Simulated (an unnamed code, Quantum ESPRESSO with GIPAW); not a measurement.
# Shieldings and field gradients in LiHS

What would the 7Li NMR spectrum of LiHS look like, and which site gives which line?

Calculated with Quantum ESPRESSO with GIPAW 8.0dev (patched build); DFT, PBE, plane-wave PAW (pslibrary 1.0.0 recipes), scalar-relativistic, GIPAW; a patched development version of the program.

### 1. The structure

It takes space group Ama2 (No. 40, orthorhombic). The conventional cell has a = 6.157 Å, b = 5.618 Å, c = 5.515 Å, α = 90.00°, β = 90.00°, γ = 90.00°. S has 1 H at 1.35 Å and 4 Li at 2.49 to 2.51 Å nearest. Nearest to Li lie 4 S at 2.49 to 2.51 Å. H has 1 S at 1.35 Å nearest. Farther neighbours and most contacts between anions are not listed.

The cell is an entry of the Crystallography Open Database; it need not be the form that is stable at ambient conditions.

This structure had its hydrogen atoms relaxed beforehand (DFT, PBE-D3(BJ), plane-wave PAW, default files (PAW set soft_2), scalar-relativistic, the unnamed code), starting from the database entry, since shieldings follow bond lengths closely.

### 2. Self-consistent run

The shielding is a linear response of the occupied states, which this run provides. It is converged far beyond what an energy needs, since the response uses the wavefunctions themselves. No empty states are asked for: the response is solved without them. The D3 switch adds an energy alone and leaves the states untouched. The mesh has a spacing of 0.27 Å⁻¹ at most. The PAW files were made with ld1.x from the pslibrary 1.0.0 recipes, with GIPAW reconstruction switched on.

scf.in

```
&control
  calculation = 'scf'
  prefix = 'x'
  outdir = './tmp/'
  pseudo_dir = './'
/
&system
  ibrav = 0
  nat = 6
  ntyp = 3
  ecutwfc = 55
  ecutrho = 330
  nbnd = 10
  vdw_corr = 'grimme-d3'
  dftd3_version = 4
/
&electrons
  conv_thr = 1.0d-10
  mixing_beta = 0.7
  electron_maxstep = 100
/
ATOMIC_SPECIES
  S 32.060 S.pbe-n-kjpaw_psl.1.0.0-gipaw.UPF
  Li 6.940 Li.pbe-sl-kjpaw_psl.1.0.0-gipaw.UPF
  H 1.008 H.pbe-kjpaw_psl.1.0.0-gipaw.UPF
CELL_PARAMETERS angstrom
  6.15687000 0.00000000 0.00000000
  0.00000000 2.80920500 2.75739000
  0.00000000 -2.80920500 2.75739000
ATOMIC_POSITIONS crystal
  S 0.25000000 0.47534000 0.99876000
  S 0.75000000 0.99876000 0.47534000
  Li 0.00000000 0.50166000 0.50166000
  Li 0.50000000 0.50166000 0.50166000
  H 0.75000000 0.98856173 0.13114877
  H 0.25000000 0.13114877 0.98856173
K_POINTS automatic
  4 6 6 0 0 0
```

Started as:

```console
> mpirun -np 2 pw.x -nk 2 -in scf.in > scf.out
```

The program printed:

```text
using ibrav=0 with symmetry is DISCOURAGED, use correct ibrav instead

     bravais-lattice index     =            0
     lattice parameter (alat)  =      11.6348  a.u.
     unit-cell volume          =     643.6773 (a.u.)^3
     number of atoms/cell      =            6
     number of atomic types    =            3
     number of electrons       =        20.00
     number of Kohn-Sham states=           10
     kinetic-energy cutoff     =      55.0000  Ry
     charge density cutoff     =     330.0000  Ry
     scf convergence threshold =      1.0E-10
     mixing beta               =       0.7000
     number of iterations used =            8  plain     mixing
     Exchange-correlation= SLA-PW-PBX-PBC
                           (   1   4   3   4   0   0   0)
[...]
S                 6.00    32.06000     S ( 1.00)
     Li                3.00     6.94000     Li( 1.00)
     H                 1.00     1.00800     H ( 1.00)

      4 Sym. Ops. (no inversion) found ( 2 have fractional translation)
[...]
DFT-D3 Dispersion Correction (3-body terms):
       Reference C6 values for interpolation:

         atom   Coordination number   C6
         H          0.912             6.05
         H          0.000            15.18
         Li         0.000          2326.89
         Li         0.987           170.64
         S          0.000           268.01
         S          0.995           261.99
         S          1.990           251.62

       Values used:

         atom   Coordination number  R0_AB[au]  C6      C8
         S          4.904            3.128    251.62  12327.25
         S          4.904            3.128    251.62  12327.25
         Li         5.410            3.303    170.64  12899.87
         Li         5.410            3.303    170.64  12899.87
         H          1.043            2.062      6.15     74.31
         H          1.043            2.062      6.15     74.31

         Molecular C6 ( Ry / a.u.^6 ) =      3779.70

     number of k points=    39
[...]
Dense  grid:    65167 G-vectors     FFT dimensions: (  72,  45,  45)

     Smooth grid:    35539 G-vectors     FFT dimensions: (  60,  36,  36)

     Initial potential from superposition of free atoms

     starting charge      19.9907, renormalised to      20.0000
     Starting wfcs are   20 randomized atomic wfcs

     Self-consistent Calculation

     iteration #  1     ecut=    55.00 Ry     beta= 0.70
     Davidson diagonalization with overlap
     ethr =  1.00E-02,  avg # of iterations =  2.0

     Threshold (ethr) on eigenvalues was too large:
     Diagonalizing with lowered threshold

     Davidson diagonalization with overlap
     ethr =  9.82E-04,  avg # of iterations =  1.9

     total energy              =    -165.35489211 Ry
     estimated scf accuracy    <       0.19621550 Ry

     iteration #  2     ecut=    55.00 Ry     beta= 0.70
     Davidson diagonalization with overlap
     ethr =  9.81E-04,  avg # of iterations =  2.5

     total energy              =    -165.40124273 Ry
     estimated scf accuracy    <       0.02724147 Ry

     iteration #  3     ecut=    55.00 Ry     beta= 0.70
[...]
total energy              =    -165.40849413 Ry
     estimated scf accuracy    <       0.00152942 Ry

[...]
total energy              =    -165.40939378 Ry
[...]
iteration # 11     ecut=    55.00 Ry     beta= 0.70
     Davidson diagonalization with overlap
     ethr =  1.11E-12,  avg # of iterations =  8.3

     total energy              =    -165.40939378 Ry
     estimated scf accuracy    <          4.7E-10 Ry

     iteration # 12     ecut=    55.00 Ry     beta= 0.70
     Davidson diagonalization with overlap
     ethr =  1.11E-12,  avg # of iterations =  2.0

     End of self-consistent calculation
     [one-electron energies left out]

!    total energy              =    -165.40939378 Ry
     total all-electron energy =     -1629.611635 Ry
     estimated scf accuracy    <          3.3E-11 Ry

     The total energy is the sum of the following terms:
     one-electron contribution =     -26.02478163 Ry
     hartree contribution      =      16.56489833 Ry
     xc contribution           =     -18.92049335 Ry
     ewald contribution        =     -44.86696815 Ry
     DFT-D3 Dispersion         =      -0.06352320 Ry
     one-center paw contrib.   =     -92.09852578 Ry

     convergence has been achieved in  12 iterations
[...]
JOB DONE.
```

It converged in 12 cycles to an estimated accuracy of 3e-11 Ry, on 39 irreducible k-points.

### 3. Shieldings

The job finds the current that a weak uniform field induces (applied as a long wave, q_gipaw) and the field that this current makes at each nucleus. On atoms with p or d valence electrons much of the paramagnetic part arises close to the nucleus, where the PAW partial waves rebuild the true states. pawproj makes the reconstruction use the PAW data sets' own projectors.

nmr.in

```
&inputgipaw
  job = 'nmr'
  prefix = 'x'
  tmp_dir = './tmp/'
  restart_mode = 'from_scratch'
  verbosity = 'low'
  q_gipaw = 0.01
  spline_ps = .true.
  conv_threshold = 1.0d-14
  use_nmr_macroscopic_shape = .true.
  pawproj(1) = .true.
  pawproj(2) = .true.
  pawproj(3) = .true.
/
```

Started as:

```console
> mpirun -np 2 gipaw.x -in nmr.in > nmr.out
```

The program printed:

```text
[banner, memory and clock lines left out]
[a note of our patched build left out]

     Parallelizing q-star over 1 images

     IMPORTANT: XC functional enforced from input :
     Exchange-correlation= PBE
                           (   1   4   3   4   0   0   0)
     Any further DFT definition will be discarded
     Please, verify this is what you really want
[...]
projs nearly linearly dependent: l=0  n1,n2= 1, 2  s=  0.99968852
[...]
alpha_pv=     88.4234 eV

     spline_ps is .false., expect some extrapolation errors

     q-space interpolation up to    66.00 Rydberg

     GIPAW job: nmr
     NMR macroscopic correction: yes
             0.6667          0.0000          0.0000
             0.0000          0.6667          0.0000
             0.0000          0.0000          0.6667
[...]
Computing the magnetic susceptibility     isolve=0    ethr=  0.1000E-13
     Starting from scratch
     k-point #    1 of    39      pool #  1
[...]
End of magnetic susceptibility calculation

     f-sum rule (1st term):
           -18.6788          0.0000          0.0000
             0.0000        -18.7108          0.0000
             0.0000          0.0000        -18.7116

     f-sum rule (2nd term):
            -0.1870          0.0000         -0.0000
             0.0000         -0.1635          0.0000
             0.0000          0.0000         -0.1623

     f-sum rule (should be   -18.8656):
           -18.8658          0.0000         -0.0000
             0.0000        -18.8742          0.0000
             0.0000          0.0000        -18.8739

[... susceptibilities left out ...]
     Contributions to the NMR chemical shifts: -------------------------------

     Macroscopic shape contribution in ppm:                    8.42
             8.7382         -0.0000         -0.0000
            -0.0000          8.2390          0.0000
            -0.0000         -0.0000          8.2938

     Core contribution in ppm:

     Atom  1  S   pos: (  0.250000 -0.238822  0.660184)  core sigma:         979.79
     Atom  2  S   pos: (  0.750000  0.238822  0.660184)  core sigma:         979.79
     Atom  3  Li  pos: (  0.000000 -0.000000  0.449343)  core sigma:           0.00
     Atom  4  Li  pos: (  0.500000 -0.000000  0.449343)  core sigma:           0.00
     Atom  5  H   pos: (  0.750000  0.391213  0.501469)  core sigma:           0.00
     Atom  6  H   pos: (  0.250000 -0.391213  0.501469)  core sigma:           0.00

     Bare contribution in ppm:

     Atom  1  S   pos: (  0.250000 -0.238822  0.660184)  bare sigma:          49.78
[...]
Atom  2  S   pos: (  0.750000  0.238822  0.660184)  bare sigma:          49.78
[...]
Atom  3  Li  pos: (  0.000000 -0.000000  0.449343)  bare sigma:          10.61
[...]
Atom  4  Li  pos: (  0.500000 -0.000000  0.449343)  bare sigma:          10.61
[...]
Atom  5  H   pos: (  0.750000  0.391213  0.501469)  bare sigma:          23.24
[...]
Atom  6  H   pos: (  0.250000 -0.391213  0.501469)  bare sigma:          23.24
[...]
Diamagnetic contribution in ppm:

     Atom  1  S   pos: (  0.250000 -0.238822  0.660184)  dia sigma:          -5.32
[...]
Atom  2  S   pos: (  0.750000  0.238822  0.660184)  dia sigma:          -5.32
[...]
Atom  3  Li  pos: (  0.000000 -0.000000  0.449343)  dia sigma:          70.62
[...]
Atom  4  Li  pos: (  0.500000 -0.000000  0.449343)  dia sigma:          70.62
[...]
Atom  5  H   pos: (  0.750000  0.391213  0.501469)  dia sigma:           0.98
[...]
Atom  6  H   pos: (  0.250000 -0.391213  0.501469)  dia sigma:           0.98
[...]
Paramagnetic contribution in ppm:

     Atom  1  S   pos: (  0.250000 -0.238822  0.660184)  para sigma:        -418.46
[...]
Atom  2  S   pos: (  0.750000  0.238822  0.660184)  para sigma:        -418.46
[...]
Atom  3  Li  pos: (  0.000000 -0.000000  0.449343)  para sigma:          -2.35
[...]
Atom  4  Li  pos: (  0.500000 -0.000000  0.449343)  para sigma:          -2.35
[...]
Atom  5  H   pos: (  0.750000  0.391213  0.501469)  para sigma:           0.00
[...]
Atom  6  H   pos: (  0.250000 -0.391213  0.501469)  para sigma:           0.00
[...]
Paramagnetic US occ-occ contribution in ppm:

     Atom  1  S   pos: (  0.250000 -0.238822  0.660184)  para_oo sigma:          -0.45
[...]
Atom  2  S   pos: (  0.750000  0.238822  0.660184)  para_oo sigma:          -0.45
[...]
Atom  3  Li  pos: (  0.000000 -0.000000  0.449343)  para_oo sigma:          -0.00
[...]
Atom  4  Li  pos: (  0.500000 -0.000000  0.449343)  para_oo sigma:          -0.00
[...]
Atom  5  H   pos: (  0.750000  0.391213  0.501469)  para_oo sigma:           0.00
[...]
Atom  6  H   pos: (  0.250000 -0.391213  0.501469)  para_oo sigma:           0.00
[...]
Paramagnetic US L_R Q_R contribution in ppm:

     Atom  1  S   pos: (  0.250000 -0.238822  0.660184)  para_lq sigma:         117.80
[...]
Atom  2  S   pos: (  0.750000  0.238822  0.660184)  para_lq sigma:         117.80
[...]
Atom  3  Li  pos: (  0.000000 -0.000000  0.449343)  para_lq sigma:          -0.12
[...]
Atom  4  Li  pos: (  0.500000 -0.000000  0.449343)  para_lq sigma:          -0.12
[...]
Atom  5  H   pos: (  0.750000  0.391213  0.501469)  para_lq sigma:           0.00
[...]
Atom  6  H   pos: (  0.250000 -0.391213  0.501469)  para_lq sigma:           0.00
[...]
Total NMR chemical shifts in ppm: ---------------------------------------
     (adopting the Simpson convention for anisotropy and asymmetry)-----------

     Atom  1  S   pos: (  0.250000 -0.238822  0.660184)  Total sigma:         731.57
           668.8788         -0.0000         -0.0000
             0.0000        757.0634        114.1903
            -0.0000        115.0896        768.7569

     S       1    anisotropy:    219.20    eta:    0.1420
[...]
Atom  2  S   pos: (  0.750000  0.238822  0.660184)  Total sigma:         731.57
[... its tensor is left out ...]
     Atom  3  Li  pos: (  0.000000 -0.000000  0.449343)  Total sigma:          87.17
            89.4145         -1.9305          0.0000
            -0.9621         86.2115         -0.0000
            -0.0000         -0.0000         85.8944

     Li      3    anisotropy:      4.20    eta:    0.0855
[...]
Atom  4  Li  pos: (  0.500000 -0.000000  0.449343)  Total sigma:          87.17
[... its tensor is left out ...]
     Atom  5  H   pos: (  0.750000  0.391213  0.501469)  Total sigma:          32.64
            27.7575          0.0000         -0.0000
             0.0000         34.9414         -8.5867
            -0.0000         -8.7105         35.2322

     H       5    anisotropy:     16.64    eta:    0.1190
[...]
Atom  6  H   pos: (  0.250000 -0.391213  0.501469)  Total sigma:          32.64
[... its tensor is left out ...]
```

The f-sum rule is met to 0.0086 of 18.9 (0.05 %). Converged shieldings require that this miss be small, but a small miss does not prove them.

From the symmetric part of each tensor, with principal values σ11 ≤ σ22 ≤ σ33: σ_iso is their mean, the span is σ33 − σ11 and the skew 3(σ_iso − σ22)/span. (gipaw.x prints an anisotropy in another convention.)

```tsv
site	atom no.	atoms in cell	σ_iso (ppm)	span (ppm)	skew
S	1	2	723.1	229.6	0.82
Li	3	2	78.75	3.96	0.87
H	5	2	24.22	17.30	0.90
```

The printed totals hold a macroscopic shape term of 8.4 ppm, which is taken off the shieldings here and below (some reference lines add a sphere's term back, as they say). It is the term of a spherical sample, from the valence susceptibility, a rough estimate, since the susceptibility converges slowly and lacks part of the PAW terms. Differences within the crystal don't depend on it, but shieldings of different compounds can't be compared to better than a few ppm without it.

In this run the largest span is that of S (site symmetry m), with principal values 639.9, 660.1 and 869.4 ppm. On S the most shielded direction lies along its short bond to H: a field along the bond can't mix the bonding orbital with those across it, so the paramagnetic term is smallest there. On H the most shielded direction lies along its short bond to S.

### 4. Quadrupolar couplings

7Li, 2H and 33S have a quadrupole moment, which couples to the field gradient and broadens the lines. The gradient is a property of the ground-state density and needs no response; it is taken from a second code that counts the whole PAW charge. C_Q = eQV_zz/h, with Q = -0.0401 barn for 7Li, 0.00285783 barn for 2H, -0.0694 barn for 33S.

This step: DFT, PBE, plane-wave PAW, default files (PAW set soft_2), scalar-relativistic, field gradients (unnamed code), on the same atoms.

input.yaml

```yaml
crystal:
  lattice:
    - [6.15687, 0.0, 0.0]
    - [0.0, 2.809205, 2.75739]
    - [0.0, -2.809205, 2.75739]
  atoms:
    - { symbol: S, position: [0.25, 0.47534, 0.99876] }
    - { symbol: S, position: [0.75, 0.99876, 0.47534] }
    - { symbol: Li, position: [0.0, 0.50166, 0.50166] }
    - { symbol: Li, position: [0.5, 0.50166, 0.50166] }
    - { symbol: H, position: [0.75, 0.9885617334, 0.1311487707] }
    - { symbol: H, position: [0.25, 0.1311487707, 0.9885617334] }
kpoints:
  mp_grid: { grid: [4, 6, 6] }
scf:
  occupations: { method: fixed }
hamiltonian:
  xc: pbe
output:
  forces: false
  stress: false
  efg:
    quadrupole_moments_barn: { S: -0.0694, Li: -0.0401, H: 0.00285783 }
```

Started as:

```console
> dft run input.yaml --threads 2 --pin off --max-ram 4096MiB --backend cpu --events-out ev --progress --plain --runs-dir out
```

The program printed:

```text
[... set-up, SCF cycles and energies left out ...]
--- PAW observables at the nuclei: V_zz in 10²¹ V/m², potentials from the cell's mean, atoms counted from 1 ---
  atom   1  S  V_zz =   +17.692837   η = 0.1227   by run symmetry: allowed   C_q = -29.6901 MHz
  atom   2  S  V_zz =   +17.692837   η = 0.1227   by run symmetry: allowed   C_q = -29.6901 MHz
  atom   3  Li V_zz =    -0.027630   η = 0.1216   by run symmetry: allowed   C_q = +0.0268 MHz
  atom   4  Li V_zz =    -0.027630   η = 0.1216   by run symmetry: allowed   C_q = +0.0268 MHz
  atom   5  H  V_zz =    +2.163422   η = 0.0190   by run symmetry: allowed   C_q = +0.1495 MHz
  atom   6  H  V_zz =    +2.163422   η = 0.0190   by run symmetry: allowed   C_q = +0.1495 MHz
[the lines on potentials at the nuclei are left out]
```

Elapsed: 3 s, on 2 threads; peak memory 0.31 GiB; 5.7 s of CPU time.

The same from gipaw.x, job efg, which warns that it leaves out the neighbours' augmentation charge. V_zz in 10²¹ V/m²:

```tsv
site	unnamed code	gipaw.x	η_Q, first	η_Q, second
S	17.693	17.081	0.12	0.14
Li	-0.028	0.089	0.12	0.14
H	2.163	1.399	0.02	0.14
```

Among gradients over 0.05 the ratio is farthest from one on Li, even in sign; the first column is used below.

The coupling of 33S on S (spin 3/2, C_Q -29.69 MHz) is strong: ν_Q = 3C_Q/[2I(2I−1)] reaches 48 % of the Zeeman splitting at 9.4 T. Second-order theory fails there; such lines are recorded static at high field, or by NQR.

### 5. Sites, surroundings and shifts

A shielding is counted from the bare nucleus and a shift from a reference compound, with the opposite sign. Here the reference is a mean over several measured solids, with the slope held at one.

To turn shieldings into shifts, lines fitted to measured solids are used. 7Li: δ = (88.06 − σ), zero at aqueous Li+, fitted to 5 measured values, from Li2O, Li2S, LiBr, LiCl and LiF, with a scatter of 1.1 ppm r.m.s., with σ taken with the shape term of a sphere (8.4 ppm here). Kinds of site that fitted badly were split off after the misses were seen, so the scatter is that of the points kept.

Covalently bonded atoms count as neighbours within 1.18 times the sum of their radii. Otherwise a cation's neighbours lie within 1.2 times its shortest bond (1.3 for large cations, each anion's radius taken off where they differ), and an anion's are the cations that count it.

```tsv
site	atom no.	atoms in cell	surroundings	bonds (Å)	δ_iso (ppm)	C_Q (MHz)	η_Q
S	1	2	bound to H and 4 Li	1.35 to 2.51	-	-29.7	0.12
Li	3	2	LiS4	2.49 to 2.51	0.89	0.027	0.12
H	5	2	bound to S	1.355	-	0.149	0.02
```

Simulated spectrum, 7Li fast MAS, 20 T (331.0 MHz), central transition to second order, lines broadened by 0.5 ppm; rigid lattice, with dipolar and J couplings and satellite transitions left out: a single narrow line at 0.89 ppm.

### 6. What the settings change

Each row names what was changed: another cell volume at fixed fractional coordinates shows the pull of bond length; another cutoff tests the basis.

Changes of σ_iso (ppm) against the run above (PBE, cutoffs 55 and 330 Ry, mesh 4×6×6).

```tsv
run	f-sum miss	S	Li	H
volume × 0.960	0.0098	+5.7	-0.50	+0.11
cutoffs 70 and 420 Ry	0.0090	-0.1	-0.02	+0.03
cutoffs 45 and 330 Ry (coarse on purpose)	0.0088	+0.1	+0.06	-0.06
```

The largest move is +5.7 ppm, on S, from volume × 0.960.

### 7. Results

| Quantity | Value |
| --- | --- |
| 7Li shift | 0.89 ppm |
| 7Li size of C_Q | 0.027 MHz |
| 1H shielding without shape term | 24.22 ppm |
| 2H size of C_Q | 0.149 MHz |
| 33S shielding without shape term | 723.1 ppm |
| 33S size of C_Q | 29.69 MHz |

**Reading.** 7Li has one site (LiS4), with isotropic shift 0.89 ppm and C_Q 0.03 MHz. Going to cutoffs 70 and 420 Ry changes no isotropic shielding by more than 0.13 ppm, so the main run is converged in that respect. A finer mesh was not carried through on these files. The cheaper run with cutoffs 45 and 330 Ry is off by 0.057 ppm on Li, and by 0.13 ppm at most. Hydrogen's values are less sure: spans of ¹H carry errors of some ppm on PAW files, the bulk susceptibility matters on its narrow scale, and it is treated as a fixed classical nucleus at 0 K. This build of gipaw.x prints that it is not audited and that its numbers are no references by themselves. It also reports spline_ps as false although the input sets it; why was not traced.

[Banner, clock, file and message-heading lines were taken out of the pw.x and gipaw.x logs.]

[Logs are printed without paths, hosts, clocks, repeated set-up lines and the standing remarks that a program may print on its own settings, such as how far it seeks lower states.]

[Hosts, paths, dates, database ids (printed as entryN), source tags and the programs' standing remarks are cut or masked in the printed files.]

[Where no reference line passes its bar on scatter, no shift is given, so a measured shift of this compound may stand uncompared.]
